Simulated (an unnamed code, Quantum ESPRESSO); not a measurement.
**Pd (Fm-3m): electron–phonon coupling with Quantum ESPRESSO**

What λ does ph.x give for Pd (Fm-3m), and how does it hang on the broadening?

Program: the unnamed code and Quantum ESPRESSO 7.5. Level of theory: DFT PBE, scalar-relativistic, plane waves, PAW; PAW set soft_1, in the first sound run; inputs show where later runs differ. Results are calculated unless marked as measured.

Most raw output is cut from this account.

## 1. Starting point

Symmetry: Fm-3m, No. 225, cubic system. Conventional cell: a = 3.893 Å, b = 3.893 Å, c = 3.893 Å, α = 90.00°, β = 90.00°, γ = 90.00°. Nearest to Pd lie 12 Pd at 2.75 Å.

## 2. Relaxation

The structure is brought to rest under this functional.

Input file input.yaml:

```yaml
crystal:
  lattice:
    - [0.0, 1.9465, 1.9465]
    - [1.9465, 0.0, 1.9465]
    - [1.9465, 1.9465, 0.0]
  atoms:
    - { symbol: Pd, position: [0.0, 0.0, 0.0] }
kpoints:
  mp_grid: { grid: [14, 14, 14] }
hamiltonian:
  xc: pbe
  pseudopotentials: { kind: paw, paw: { folder: soft_1 } }
scf:
  occupations: { method: gaussian, width: 0.1 }
output:
  forces: true
  stress: true
  eigenvalues: true
relax:
  adjacent_minimum: "off"
  f_tol: 0.005
  max_steps: 80
  cell: { stress_tol: 0.05 }
```

Run with:

```console
dft run input.yaml --threads 4 --pin off --max-ram 12288MiB --backend cpu --events-out ev --progress --plain --runs-dir out
```

It took 2.2 s on 4 threads of Arm Neoverse V1, shared host; peak memory 0.32 GiB; 7.3 s of CPU time.

Step by step:

```csv
step,energy less that of the first step (eV),largest force component (eV/Å),pressure (GPa),volume (Å³)
1,0.0000,0.0000,7.32,14.75
2,-0.0077,0.0000,-3.90,15.73
3,-0.0127,0.0000,-0.36,15.38
4,-0.0128,0.0000,-0.01,15.34
5,-0.0129,0.0000,-0.04,15.34
```

The log counts 1 steps on a newly chosen plane-wave basis, not all of them marked here; energy and pressure can jump at such steps.

```csv
"conventional cell, symmetrised",before,after,change
a (Å),3.893,3.945,+1.3 %
b (Å),3.893,3.945,+1.3 %
c (Å),3.893,3.945,+1.3 %
volume (Å³/atom),14.75,15.34,+4.0 %
```

The relaxed structure:

```xyz
1
Lattice="0.0000 1.9723 1.9723 1.9723 0.0000 1.9723 1.9723 1.9723 0.0000" Properties=species:S:1:pos:R:3 pbc="T T T"
Pd    0.0000    0.0000    0.0000
```

Numbers from this step:

- pressure: -0.03590 GPa
- volume per atom: 15.34 Å³/atom
- metallic on mesh: yes
- gap on the k-mesh: 0 eV

The largest force is now zero by symmetry and the largest stress component 0.036 GPa.

## 3. Second program, ground state

ph.x needs a tightly converged ground state on the same k mesh; the cell is that of the step before.

This step: DFT PBE, scalar-relativistic, plane waves, GBRV ultrasoft pseudopotentials (Quantum ESPRESSO 7.5).

Input file pw.in:

```
 &control
    calculation='scf',
    prefix='x',
    outdir='./tmp',
    pseudo_dir='./pseudo',
    tprnfor=.true.,
    tstress=.true.,
 /
 &system
    ibrav=0,
    nat=1,
    ntyp=1,
    ecutwfc=45.0,
    ecutrho=360.0,
    occupations='smearing',
    smearing='fd',
    degauss=0.00734986,
    nbnd=15,
 /
 &electrons
    conv_thr=1.0d-11,
    mixing_beta=0.5,
 /
ATOMIC_SPECIES
 Pd    106.4200  Pd.upf
CELL_PARAMETERS angstrom
     0.000000000    1.972270890    1.972270890
     1.972270890    0.000000000    1.972270890
     1.972270890    1.972270890    0.000000000
ATOMIC_POSITIONS crystal
 Pd     0.000000000   0.000000000   0.000000000
K_POINTS automatic
 12 12 12 0 0 0
```

Run with:

```console
OMP_NUM_THREADS=1 mpirun -n 4 pw.x -nk 4 -in pw.in > pw.x.log
```

Numbers from this step:

- pressure: 0.158 GPa

With these potentials, mesh and smearing the cell is at 0.16 GPa.

## 4. Second program, linear response: Fermi–Dirac smearing of 0.1 eV

ph.x gives each mode's frequency and linewidth; λ of a mode follows from Gaussian double-delta sums over the k mesh, here at four widths.

Input file ph.in:

```
phonons and couplings
 &inputph
    prefix='x',
    outdir='./tmp',
    tr2_ph=1.0d-15,
    fildyn='x.dyn',
    fildvscf='dvscf',
    ldisp=.true.,
    nq1=3,
    nq2=3,
    nq3=3,
    electron_phonon='simple',
    el_ph_ngauss=0,
    el_ph_sigma=0.00734986,
    el_ph_nsigma=4,
    alpha_mix(1)=0.5,
    amass(1)=106.42,
 /
```

Run with:

```console
OMP_NUM_THREADS=1 mpirun -n 4 ph.x -nk 4 -in ph.in > ph.x.log
```

This step gave:

```
highest frequency, solved or plainly interpolated : 189.5 cm⁻¹
omega log against width                           : 15.89, 16.16, 16.4, 16.49 meV, at widths 0.1 to 0.4 eV
```

As ph.x prints them, no sum rule imposed; at the zone centre the sum is no linewidth. Double-delta sums:

```csv
q1,q2,q3,star,mode,omega (meV),"lambda_q, sigma 0.1 eV","lambda_q, sigma 0.2 eV","lambda_q, sigma 0.3 eV","lambda_q, sigma 0.4 eV",half width at sigma 0.2 (meV)
0,0,0,1,1,0.5524,0,0,0,0,1.24e-4
0,0,0,1,2,0.5524,0,0,0,0,1.24e-4
0,0,0,1,3,0.5524,0,0,0,0,1.24e-4
0,0,0.3333,8,1,10.91,0.1014,0.0885,0.0792,0.0735,0.0371
0,0,0.3333,8,2,10.91,0.1014,0.0885,0.0792,0.0735,0.0371
0,0,0.3333,8,3,23.49,0.0384,0.0332,0.0297,0.0278,0.06452
0,0.3333,0.3333,6,1,15.81,0.0638,0.0497,0.0477,0.0479,0.04371
0,0.3333,0.3333,6,2,15.81,0.0638,0.0497,0.0477,0.0479,0.04371
0,0.3333,0.3333,6,3,22.99,0.0758,0.0651,0.0596,0.0532,0.121
0,0.3333,-0.3333,12,1,15.26,0.0987,0.0836,0.088,0.0902,0.06853
0,0.3333,-0.3333,12,2,22.18,0.0344,0.0395,0.0453,0.0475,0.06845
0,0.3333,-0.3333,12,3,22.35,0.0572,0.0612,0.0658,0.0654,0.1075
```

Mean over the q mesh without its centre; few wavevectors enter, so none of the widths can be taken as converged. Coupling constant λ, lambda against Gaussian width:

```csv
Gaussian width (eV),"coupling constant λ, lambda"
0.100,0.209
0.200,0.188
0.300,0.185
0.400,0.182
```

λ runs from 0.209 at 0.1 eV to 0.182 at 0.4 eV.

## 5. Summary of results

| Property | Result |
| --- | --- |
| phonon run of the rows without a label of their own | PBE, q 3×3×3, k 12×12×12 |
| coupling λ by Gaussian sums at 0.2 eV, Quantum ESPRESSO, GBRV, cutoff 612 eV, q 3×3×3, k 12×12×12 | 0.188 |

In words: Under gradient-corrected functionals ph.x can misplace modes where the density is low; no frozen-phonon run checks these frequencies. In the last run that gave them, λ from the Gaussian sums is steady within 15 % between widths of 0.1 and 0.4 eV; these sums hold few wavevectors and leave out the zone centre.

[Logs are printed without paths, hosts, clocks, repeated set-up lines and the standing remarks that a program may print on its own settings, such as how far it seeks lower states.]

[Hosts, paths, dates, database ids (printed as entryN), source tags and the programs' standing remarks are cut or masked in the printed files.]
